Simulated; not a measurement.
# GeRh (Pnma): Migdal–Eliashberg transition temperature

Aim: the phonon-mediated transition temperature of GeRh (Pnma) at ambient pressure, over a range of μ*. The cell shown first is a relaxed one, from steps not shown here.

Calculated with an electronic-structure code; DFT PBEsol, scalar-relativistic, plane waves, PAW; PAW set soft_1.

**What experiment says.**

“Strong Electron-Phonon Coupling Superconductivity Induced by a Low-lying Phonon in IrGe” (2018, arxiv:1803.07238) quotes from earlier work for RhGe (bulk crystal): superconducting transition temperature (previously reported Tc) 0.96 K.

## (1) The cell after earlier relaxation steps

It takes space group Pnma (No. 62, orthorhombic). Conventional cell: a = 5.631 Å, b = 3.327 Å, c = 6.362 Å, α = 90.00°, β = 90.00°, γ = 90.00°. Ge has 6 Rh at 2.46 to 2.55 Å nearest. Rh has 6 Ge at 2.46 to 2.55 Å nearest. Farther neighbours are not listed.

Structure file:

```cif
data_structure
_symmetry_space_group_name_H-M 'P 1'
_symmetry_Int_Tables_number 1
_cell_length_a 5.6306
_cell_length_b 3.3266
_cell_length_c 6.3625
_cell_angle_alpha 90.000
_cell_angle_beta 90.000
_cell_angle_gamma 90.000
_cell_volume 119.17
loop_
_atom_site_label
_atom_site_type_symbol
_atom_site_fract_x
_atom_site_fract_y
_atom_site_fract_z
_atom_site_occupancy
Ge1 Ge 0.80803 0.75000 0.56754 1
Ge2 Ge 0.19197 0.25000 0.43246 1
Ge3 Ge 0.69197 0.25000 0.06754 1
Ge4 Ge 0.30803 0.75000 0.93246 1
Rh5 Rh 0.99392 0.75000 0.20216 1
Rh6 Rh 0.00608 0.25000 0.79784 1
Rh7 Rh 0.50608 0.25000 0.70216 1
Rh8 Rh 0.49392 0.75000 0.29784 1
```

## (2) Resistivity: q 2×2×1, k 4×6×4, scattering 8×12×8

The run that gives the couplings also evaluates McMillan's and Allen and Dynes's formulas and, where asked, the Eliashberg equations, over a range of μ*.

input.yaml reads:

```yaml
crystal:
  lattice:
    - [5.6305783911, 0.0, 0.0]
    - [0.0, 3.3265878576, 0.0]
    - [0.0, 0.0, 6.3624894811]
  atoms:
    - { symbol: Ge, position: [0.8080295891, 0.75, 0.5675446783] }
    - { symbol: Ge, position: [0.1919704109, 0.25, 0.4324553217] }
    - { symbol: Ge, position: [0.6919704109, 0.25, 0.0675446783] }
    - { symbol: Ge, position: [0.3080295891, 0.75, 0.9324553217] }
    - { symbol: Rh, position: [0.9939187114, 0.75, 0.2021635344] }
    - { symbol: Rh, position: [0.0060812886, 0.25, 0.7978364656] }
    - { symbol: Rh, position: [0.5060812886, 0.25, 0.7021635344] }
    - { symbol: Rh, position: [0.4939187114, 0.75, 0.2978364656] }
kpoints:
  mp_grid: { grid: [4, 6, 4] }
hamiltonian:
  xc: pbesol
  pseudopotentials: { kind: paw, paw: { folder: soft_1 }, xc_functional: pbe }
scf:
  occupations: { method: methfessel_paxton, width: 0.2 }
output:
  eigenvalues: true
phonons:
  method: dfpt
  qmesh: [2, 2, 1]
  temperatures: { t_max: 1000, t_step: 50 }
  qpath:
    path:
      - [[0.0, 0.0, 0.0], [0.5, 0.0, 0.0], [0.5, 0.5, 0.0], [0.0, 0.5, 0.0], [0.0, 0.0, 0.0], [0.0, 0.0, 0.5], [0.5, 0.0, 0.5], [0.5, 0.5, 0.5], [0.0, 0.5, 0.5], [0.0, 0.0, 0.5]]
      - [[0.5, 0.0, 0.0], [0.5, 0.0, 0.5]]
      - [[0.0, 0.5, 0.0], [0.0, 0.5, 0.5]]
      - [[0.5, 0.5, 0.0], [0.5, 0.5, 0.5]]
    npoints: 10
  electrical_resistivity:
    mesh: [8, 12, 8]
    temperatures: [20.0, 50.0, 80.0, 100.0, 150.0, 200.0, 273.0, 300.0, 400.0, 500.0, 600.0, 800.0]
  superconductivity: { mesh: [8, 12, 8] }
```

Started as:

```console
$ dft run input.yaml --threads 8 --pin off --max-ram 20480MiB --backend cpu --events-out ev --progress --plain --runs-dir out
```

Planned after this: resistivity: scattering mesh 12×16×8. Settings of the main run: cutoff 420 eV, 4×6×4 k-mesh, Methfessel-Paxton occupations, smearing width 0.2 eV, 12×16×8 scattering mesh, 2×2×1 q-mesh, PAW set soft 1.

**Question.** What will these runs give for the meshes and coupling constant λ?

In the last run (PBEsol, q 2×2×1, k 4×6×4, scattering 12×16×8), with λ = 0.63 and ħω_log = 11.3 meV, Tc at μ* = 0.13 is 2.5 K by McMillan's formula, 2.5 K by Allen and Dynes's and 2.8 K by the anisotropic Eliashberg equations. Allen and Dynes's formula meets the measured 0.96 K at μ* near 0.19. Raising μ* from 0.10 to 0.16 lowers the Allen–Dynes value from 3.5 to 1.7 K.

| Item | Value |
| --- | --- |
| meshes | q 2×2×1, k 4×6×4, scattering 12×16×8 |
| coupling constant λ | 0.626 |
| log mean phonon energy ħω_log | 11.3 meV |
| Allen–Dynes Tc at μ* = 0.1 | 3.51 K |
| Allen–Dynes Tc at μ* = 0.13 | 2.52 K |
| anisotropic Eliashberg Tc at μ* = 0.1 | 3.76 K |
| anisotropic Eliashberg Tc at μ* = 0.13 | 2.8 K |

The mean gap at a quarter of Tc gives 2Δ/k_B Tc = 3.17, against 3.53 in weak-coupling theory. The gap spreads from 0.21 to 0.52 meV over nine tenths of the Fermi surface. By the run's own test λ is not converged in the fine mesh: it moves by 11 % between the two finest. The run's transport test calls it not converged in the mesh; ρ(300 K) moves by 10 % in the component that moves most. λ of these runs moves by 11 to 12 % between their two finest meshes, and Tc by more, so small gaps between the runs or to the measured value rank nothing. These meshes are coarse. Over the runs, λ takes the values 0.595 and 0.626, in the order shown. The q mesh has one point along an axis, so branches along it are rough.  μ* is a typed number, phonons are harmonic, and spin fluctuations are left out; at μ* = 0.13 McMillan's formula turns 1 % in λ into about 3.4 % in Tc.

Comparison with the measured values:

| quantity | measured | Allen–Dynes, PBEsol, q 2×2×1, fine 8×12×8 | Eliashberg, PBEsol, q 2×2×1, fine 8×12×8 | Allen–Dynes, PBEsol, q 2×2×1, fine 12×16×8 | Eliashberg, PBEsol, q 2×2×1, fine 12×16×8 |
| --- | --- | --- | --- | --- | --- |
| superconducting transition temperature (μ* = 0.13) (kelvin) | 0.96 | 2.12 (+120.8 %) | 2.31 (+140.6 %) | 2.52 (+162.5 %) | 2.80 (+191.7 %) |

Measured values from arxiv:1803.07238 (2018).

**Verdict.** For the superconducting transition temperature, of the levels listed nearest comes Allen–Dynes, PBEsol, q 2×2×1, fine 8×12×8 (+120.8 %, a clear miss) and farthest Eliashberg, PBEsol, q 2×2×1, fine 12×16×8 (+191.7 %, a clear miss). Limits of convergence are named above.

Measured cost of the runs behind these results (DFPT phonons and electron-phonon coupling, PBEsol, GeRh, 8 atoms, k-mesh 4×6×4, cutoff 420 eV, q-mesh 2×2×1), all on 8 threads of Arm Neoverse V1, shared host:

| dense mesh | wall time |
| --- | --- |
| 8×12×8 | 7 min |
| 12×16×8 | 8.9 min |

[Logs are printed without paths, hosts, clocks, repeated set-up lines and the standing remarks that a program may print on its own settings, such as how far it seeks lower states.]

[Hosts, paths, dates, database ids (printed as entryN), source tags and the programs' standing remarks are cut or masked in the printed files.]
